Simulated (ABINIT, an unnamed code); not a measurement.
# Lattice dynamics of BaSi2 (P-3m1) in two programs

How does BaSi2 (P-3m1) vibrate, and is this structure a minimum?

Main program and level: ABINIT 10.8.3; DFT PBEsol, scalar-relativistic, plane waves, PseudoDojo norm-conserving pseudopotentials.

## (1) The structure

The structure is trigonal, space group P-3m1 (No. 164). Conventional cell: a = 4.047 Å, b = 4.047 Å, c = 5.330 Å, α = 90.00°, β = 90.00°, γ = 120.00°. Ba has 12 Si at 3.28 to 3.82 Å nearest. Nearest to Si lie 3 Si at 2.45 Å and 6 Ba at 3.28 to 3.82 Å. Farther neighbours are not listed.

As a file:

```
Ba Si
1.0
     4.04700    0.00000    0.00000
    -2.02350    3.50480    0.00000
     0.00000    0.00000    5.33000
Ba Si
1 2
Direct
  0.00000 0.00000 0.00000
  0.33333 0.66667 0.43200
  0.66667 0.33333 0.56800
```

## (2) A probe with smearing

A first run with smearing and empty bands tells whether the crystal has a gap, which decides between fixed occupations and smearing later on.

Input file probe.abi:

```
# ground state
tolvrs 1.0d-08
prtden 1
prtwf 1

# basis, mesh and filling
ecut 21.5
ngkpt 6 6 4
nshiftk 1
shiftk 0.0 0.0 0.0
istwfk *1
occopt 7
tsmear 0.005
nband 15
nstep 100
diemac 9.0
prtebands 0
prtgsr 0

# cell and atoms
acell 3*1.0 Angstrom
rprim 
    4.047 0.0 0.0
    -2.0235 3.504804809 0.0
    0.0 0.0 5.33
ntypat 2
znucl 56 14
natom 3
typat 1 2 2
xred 
    0.0 0.0 0.0
    1/3 2/3 0.4320000000
    2/3 1/3 0.5680000000
pp_dirpath "./pseudo"
pseudos "Ba.upf, Si.upf"
```

Run with:

```bash
> OMP_NUM_THREADS=1 mpirun -n 16 abinit probe.abi > probe.log
```

Numbers of over 12 decimals in the logs are rounded to 6 here.

probe.abo, the main output file:

```text
[banners, grids, parts of the stress and lines that vanish by symmetry left out]
- input  file    -> probe.abi
- output file    -> probe.abo
- root for input  files -> probei
[...]
Symmetries : space group P-3 m 1 (#164); Bravais hP (primitive hexag.)
[...]
mpw =        2460          nfft =       46080          nkpt =          24
[...]
== DATASET  1 ==================================================================
[...]
-    --> not optimal distribution: autoparal keyword recommended in input file <--
[...]
cutoff_energies: {ecut:  21.5, pawecutdg:  -1.0, }
[...]
ETOT  1  -36.588164406118    -3.659E+01 2.518E-02 1.073E+01
 ETOT  2  -36.602097977292    -1.393E-02 3.229E-03 7.461E-01
 ETOT  3  -36.602255428866    -1.575E-04 1.192E-03 8.320E-03
 ETOT  4  -36.602256812660    -1.384E-06 4.832E-04 4.062E-04
 ETOT  5  -36.602256876016    -6.336E-08 3.088E-04 1.149E-05
 ETOT  6  -36.602256877711    -1.695E-09 4.103E-04 3.500E-07
 ETOT  7  -36.602256877758    -4.659E-11 6.904E-04 9.031E-10
 At SCF step    7       vres2   =  9.03E-10 < tolvrs=  1.00E-08 =>converged.
[...]
sigma(1 1)=  2.45206777E-05  sigma(3 2)=  0.00000000E+00
  sigma(2 2)=  2.45206779E-05  sigma(3 1)=  0.00000000E+00
  sigma(3 3)=  6.66644733E-05  sigma(2 1)=  0.00000000E+00
[...]
convergence: {deltae: -4.659E-11, res2:  9.031E-10, residm:  6.904E-04, diffor: null, }
etotal    :  -3.66022569E+01
[...]
sigma(1 1)=  2.45206777E-05  sigma(3 2)=  0.00000000E+00
  sigma(2 2)=  2.45206779E-05  sigma(3 1)=  0.00000000E+00
  sigma(3 3)=  6.66644733E-05  sigma(2 1)=  0.00000000E+00
[...]
- sigma(1 1)=  7.21423244E-01  sigma(3 2)=  0.00000000E+00
- sigma(2 2)=  7.21423250E-01  sigma(3 1)=  0.00000000E+00
- sigma(3 3)=  1.96133652E+00  sigma(2 1)=  0.00000000E+00
[...]
fcart     -0.0000000000E+00 -1.0841394910E-28 -5.7824115866E-19
           strten      2.4520677664E-05  2.4520677857E-05  6.6664473281E-05
================================================================================

[key lines of the parts left out:]
pressure_GPa:  -1.1347E+00
```

It took 4.4 s on 16 MPI ranks of Arm Neoverse V1, shared host; 68 s of CPU time.

Numbers from this step:

```yaml
volume_per_atom: 25.20 Å³
pressure: -1.135 GPa
gap_on_the_k_mesh: 0 eV
```

No gap opens on this mesh, so smearing is kept; the printed pressure holds the stress of the finite basis too.

## (3) Relaxation

The harmonic expansion needs vanishing forces, and a free crystal bears no stress, so cell and atoms are brought to rest. Stress is more sensitive to the basis than forces are: the last 3 Ha under the cutoff are smoothed with ecutsm, and the cutoff is raised above that of the later runs.

Input file relax.abi:

```
# relaxation
ionmov 2
optcell 2
dilatmx 1.08
ntime 40
tolmxf 1.0d-05
tolvrs 1.0d-14
prtwf 0
prtden 0
chksymtnons 0

# basis, mesh and filling
ecut 28.0
ecutsm 3.0
ngkpt 12 12 8
nshiftk 1
shiftk 0.0 0.0 0.0
istwfk *1
occopt 7
tsmear 0.01
nband 15
nstep 100
diemac 1000000.0
prtebands 0
prtgsr 0

# cell and atoms
acell 3*1.0 Angstrom
rprim 
    4.047 0.0 0.0
    -2.0235 3.504804809 0.0
    0.0 0.0 5.33
ntypat 2
znucl 56 14
natom 3
typat 1 2 2
xred 
    0.0 0.0 0.0
    1/3 2/3 0.4320000000
    2/3 1/3 0.5680000000
pp_dirpath "./pseudo"
pseudos "Ba.upf, Si.upf"
```

Run with:

```bash
> OMP_NUM_THREADS=1 mpirun -n 16 abinit relax.abi > relax.log
```

relax.abo, the main output file:

```text
[banners, grids, parts of the stress and lines that vanish by symmetry left out]
- input  file    -> relax.abi
- output file    -> relax.abo
- root for input  files -> relaxi
[...]
Symmetries : space group P-3 m 1 (#164); Bravais hP (primitive hexag.)
[...]
mpw =        4576          nfft =       86400          nkpt =         131
[...]
== DATASET  1 ==================================================================
[...]
cutoff_energies: {ecut:  28.0, pawecutdg:  -1.0, }
[...]
ETOT  1  -36.587754688802    -3.659E+01 2.226E-02 1.938E+01
 ETOT  2  -36.602189902753    -1.444E-02 8.074E-03 1.108E+00
 ETOT  3  -36.602278973819    -8.907E-05 3.440E-03 3.838E-02
 ETOT  4  -36.602282119625    -3.146E-06 2.142E-03 9.524E-04
 ETOT  5  -36.602282196996    -7.737E-08 1.059E-03 1.609E-05
[...]
At SCF step   10       vres2   =  3.96E-15 < tolvrs=  1.00E-14 =>converged.
[...]
sigma(1 1)=  3.03561686E-05  sigma(3 2)=  0.00000000E+00
  sigma(2 2)=  3.03561688E-05  sigma(3 1)=  0.00000000E+00
  sigma(3 3)=  4.86715652E-05  sigma(2 1)=  0.00000000E+00
[...]
convergence: {deltae: -4.547E-13, res2:  3.962E-15, residm:  7.646E-04, diffor: null, }
etotal    :  -3.66022822E+01
[...]
ETOT  1  -36.602365208251    -3.660E+01 2.967E+01 7.915E-02
[...]
At SCF step    9       vres2   =  2.09E-15 < tolvrs=  1.00E-14 =>converged.
[...]
sigma(1 1)=  2.45677579E-05  sigma(3 2)=  0.00000000E+00
  sigma(2 2)=  2.45677581E-05  sigma(3 1)=  0.00000000E+00
  sigma(3 3)=  4.37472121E-05  sigma(2 1)=  0.00000000E+00
[...]
convergence: {deltae: -1.066E-13, res2:  2.091E-15, residm:  6.526E-02, diffor: null, }
etotal    :  -3.66023726E+01
[...]
ETOT  1  -36.602279780657    -3.660E+01 4.423E+02 4.696E+00
[...]
At SCF step   10       vres2   =  1.22E-15 < tolvrs=  1.00E-14 =>converged.
[...]
sigma(1 1)= -2.54863661E-05  sigma(3 2)=  0.00000000E+00
  sigma(2 2)= -2.54863659E-05  sigma(3 1)=  0.00000000E+00
  sigma(3 3)=  9.72034860E-07  sigma(2 1)=  0.00000000E+00
[...]
convergence: {deltae: -4.263E-14, res2:  1.221E-15, residm:  1.665E+00, diffor: null, }
etotal    :  -3.66027460E+01
[...]
ETOT  1  -36.602771009667    -3.660E+01 2.122E-04 6.940E-02
[...]
At SCF step    9       vres2   =  1.11E-16 < tolvrs=  1.00E-14 =>converged.
[...]
sigma(1 1)= -2.45228717E-05  sigma(3 2)=  0.00000000E+00
  sigma(2 2)= -2.45228715E-05  sigma(3 1)=  0.00000000E+00
  sigma(3 3)=  4.85278466E-07  sigma(2 1)=  0.00000000E+00
[...]
convergence: {deltae: -3.340E-13, res2:  1.113E-16, residm:  6.385E-06, diffor: null, }
etotal    :  -3.66027765E+01
[...]
ETOT  1  -36.601950964659    -3.660E+01 1.491E+01 1.319E+01
[...]
sigma(1 1)= -2.41471019E-06  sigma(3 2)=  0.00000000E+00
  sigma(2 2)= -2.41470998E-06  sigma(3 1)=  0.00000000E+00
[...]
convergence: {deltae:  1.208E-13, res2:  2.221E-16, residm:  2.912E-01, diffor: null, }
etotal    :  -3.66030097E+01
[...]
ETOT  1  -36.602978893935    -3.660E+01 1.315E+02 4.655E-01
[...]
convergence: {deltae: -3.055E-13, res2:  5.160E-16, residm:  1.211E-01, diffor: null, }
etotal    :  -3.66030189E+01
[...]
ETOT  1  -36.603015761540    -3.660E+01 1.727E+00 4.178E-02
[...]
convergence: {deltae:  3.482E-13, res2:  5.411E-17, residm:  1.406E-04, diffor: null, }
etotal    :  -3.66030194E+01
[...]
ETOT  1  -36.603019420571    -3.660E+01 2.201E-04 2.115E-04
[...]
convergence: {deltae:  4.121E-13, res2:  5.645E-15, residm:  3.782E-07, diffor: null, }
etotal    :  -3.66030194E+01
[...]
ETOT  1  -36.603019439118    -3.660E+01 3.131E-07 4.163E-06
[...]
At SCF step    6       vres2   =  4.58E-15 < tolvrs=  1.00E-14 =>converged.
[...]
sigma(2 2)=  4.22326367E-08  sigma(3 1)=  0.00000000E+00
  sigma(3 3)= -1.19663487E-07  sigma(2 1)=  0.00000000E+00
[...]
convergence: {deltae: -2.984E-13, res2:  4.576E-15, residm:  1.770E-07, diffor: null, }
etotal    :  -3.66030194E+01
[...]
ETOT  1  -36.603019435644    -3.660E+01 9.388E-06 6.607E-05
[...]
ETOT  6  -36.603019441212    -3.979E-13 8.442E-08 7.608E-14
 ETOT  7  -36.603019441212     2.345E-13 1.190E-06 8.848E-16
 At SCF step    7       vres2   =  8.85E-16 < tolvrs=  1.00E-14 =>converged.
[...]
sigma(1 1)=  1.86499056E-08  sigma(3 2)=  0.00000000E+00
  sigma(2 2)=  1.86501085E-08  sigma(3 1)=  0.00000000E+00
  sigma(3 3)= -4.78871362E-08  sigma(2 1)=  0.00000000E+00
[...]
convergence: {deltae:  2.345E-13, res2:  8.848E-16, residm:  1.190E-06, diffor: null, }
etotal    :  -3.66030194E+01
[...]
At Broyd/MD step  10, gradients are converged :
[...]
sigma(1 1)=  1.86499056E-08  sigma(3 2)=  0.00000000E+00
  sigma(2 2)=  1.86501085E-08  sigma(3 1)=  0.00000000E+00
  sigma(3 3)= -4.78871362E-08  sigma(2 1)=  0.00000000E+00
[...]
- sigma(1 1)=  5.48699165E-04  sigma(3 2)=  0.00000000E+00
- sigma(2 2)=  5.48705136E-04  sigma(3 1)=  0.00000000E+00
- sigma(3 3)= -1.40888819E-03  sigma(2 1)=  0.00000000E+00
[...]
fcart     -0.0000000000E+00  2.1694836928E-28 -0.0000000000E+00
           strten      1.8649905557E-08  1.8650108490E-08 -4.7887136151E-08
================================================================================

[key lines of the parts left out:]
pressure_GPa:   1.0383E-04
Total energy (etotal) [Ha]= -3.66030194412122E+01
```

Elapsed: 3.3 min, on 16 MPI ranks.

The steps of the relaxation:

| step | energy less that of the first step (eV) | largest force (eV/Å) | volume (Å³) |
| --- | --- | --- | --- |
| 1 | 0.0000 | 0.2028 | 75.60 |
| 2 | -0.0025 | 0.1955 | 75.35 |
| 3 | -0.0126 | 0.1321 | 73.36 |
| 4 | -0.0135 | 0.1224 | 73.36 |
| 5 | -0.0198 | 0.0212 | 73.60 |
| 6 | -0.0200 | 0.0053 | 73.57 |
| 7 | -0.0201 | 0.0007 | 73.56 |
| 8 | -0.0201 | 0.0004 | 73.56 |
| 9 | -0.0201 | 0.0003 | 73.56 |
| 10 | -0.0201 | 0.0000 | 73.56 |

| conventional cell, symmetrised | before | after | change |
| --- | --- | --- | --- |
| a (Å) | 4.047 | 4.045 | -0.1 % |
| b (Å) | 4.047 | 4.045 | -0.1 % |
| c (Å) | 5.330 | 5.192 | -2.6 % |
| volume (Å³/atom) | 25.20 | 24.52 | -2.7 % |

The atoms that moved most (Å, as changes of fractional coordinates times the final cell):

| atom | dx | dy | dz | length |
| --- | --- | --- | --- | --- |
| Si2 | 0.000 | 0.000 | 0.062 | 0.062 |
| Si3 | 0.000 | 0.000 | -0.062 | 0.062 |

Final coordinates:

```xyz
3
Lattice="4.0448 0.0000 0.0000 -2.0224 3.5029 0.0000 0.0000 0.0000 5.1918" Properties=species:S:1:pos:R:3 pbc="T T T"
Ba    0.0000    0.0000    0.0000
Si    0.0000    2.3352    2.3048
Si    2.0224    1.1676    2.8870
```

Read from the output:

```yaml
volume_per_atom: 24.52 Å³
pressure: 1.04e-4 GPa
```

The volume changes by -2.7 % in this run and stands -2.7 % from the first cell.

## (4) Ground state

First-order wavefunctions inherit every error of the ground state, hence the very tight tolvrs. Smearing stays on, as the first look found no gap above 0.3 eV.

Input file gs.abi:

```
# ground state
tolvrs 1.0d-16
prtden 1
prtwf 1

# basis, mesh and filling
ecut 21.5
ngkpt 12 12 8
nshiftk 1
shiftk 0.0 0.0 0.0
istwfk *1
occopt 7
tsmear 0.01
nband 15
nstep 100
diemac 1000000.0
prtebands 0
prtgsr 0

# cell and atoms
acell 3*1.0 Angstrom
rprim 
    4.04475271 0.0 0.0
    -2.022376355 3.502858599 0.0
    0.0 0.0 5.191753269
ntypat 2
znucl 56 14
natom 3
typat 1 2 2
xred 
    0.0 0.0 0.0
    1/3 2/3 0.4439354224
    2/3 1/3 0.5560645776
pp_dirpath "./pseudo"
pseudos "Ba.upf, Si.upf"
```

Run with:

```bash
> OMP_NUM_THREADS=1 mpirun -n 16 abinit gs.abi > gs.log
```

gs.abo, the main output file:

```text
[banners, grids, parts of the stress and lines that vanish by symmetry left out]
- input  file    -> gs.abi
- output file    -> gs.abo
- root for input  files -> gsi
[...]
Symmetries : space group P-3 m 1 (#164); Bravais hP (primitive hexag.)
[...]
mpw =        2386          nfft =       46080          nkpt =         131
[...]
== DATASET  1 ==================================================================
[...]
cutoff_energies: {ecut:  21.5, pawecutdg:  -1.0, }
[...]
ETOT  1  -36.590053969029    -3.659E+01 2.343E-02 9.382E+00
 ETOT  2  -36.602934592696    -1.288E-02 6.528E-03 3.647E-01
 ETOT  3  -36.602997941219    -6.335E-05 2.779E-03 1.340E-02
 ETOT  4  -36.603000073386    -2.132E-06 1.761E-03 3.151E-04
 ETOT  5  -36.603000122099    -4.871E-08 1.823E-03 5.884E-06
[...]
ETOT 10  -36.603000122924    -9.948E-14 1.628E-04 2.858E-15
 ETOT 11  -36.603000122924    -8.527E-14 1.557E-04 3.305E-17
 At SCF step   11       vres2   =  3.31E-17 < tolvrs=  1.00E-16 =>converged.
[...]
sigma(1 1)=  2.54998810E-07  sigma(3 2)=  0.00000000E+00
  sigma(2 2)=  2.54998609E-07  sigma(3 1)=  0.00000000E+00
  sigma(3 3)=  1.78511678E-07  sigma(2 1)=  0.00000000E+00
[...]
convergence: {deltae: -8.527E-14, res2:  3.305E-17, residm:  1.557E-04, diffor: null, }
etotal    :  -3.66030001E+01
[...]
sigma(1 1)=  2.54998810E-07  sigma(3 2)=  0.00000000E+00
  sigma(2 2)=  2.54998609E-07  sigma(3 1)=  0.00000000E+00
  sigma(3 3)=  1.78511678E-07  sigma(2 1)=  0.00000000E+00
[...]
- sigma(1 1)=  7.50232399E-03  sigma(3 2)=  0.00000000E+00
- sigma(2 2)=  7.50231810E-03  sigma(3 1)=  0.00000000E+00
- sigma(3 3)=  5.25199489E-03  sigma(2 1)=  0.00000000E+00
[...]
fcart      9.3941399493E-29 -5.4237092283E-29 -3.5293039469E-23
           strten      2.5499880950E-07  2.5499860920E-07  1.7851167781E-07
================================================================================

[key lines of the parts left out:]
pressure_GPa:  -6.7522E-03
```

Run time: 13 s. Hardware: 16 MPI ranks; 3.4 min of CPU time.

This step gave:

```yaml
pressure: -0.006752 GPa
```

The cell stands at -0.0068 GPa, close enough for phonons.

(Continued in part 2 of 4.)

[Host names and launcher messages were left out of these logs when they were recorded.]

[Logs are printed without paths, hosts, clocks, repeated set-up lines and the standing remarks that a program may print on its own settings, such as how far it seeks lower states.]

[Hosts, paths, dates, database ids (printed as entryN), source tags and the programs' standing remarks are cut or masked in the printed files.]
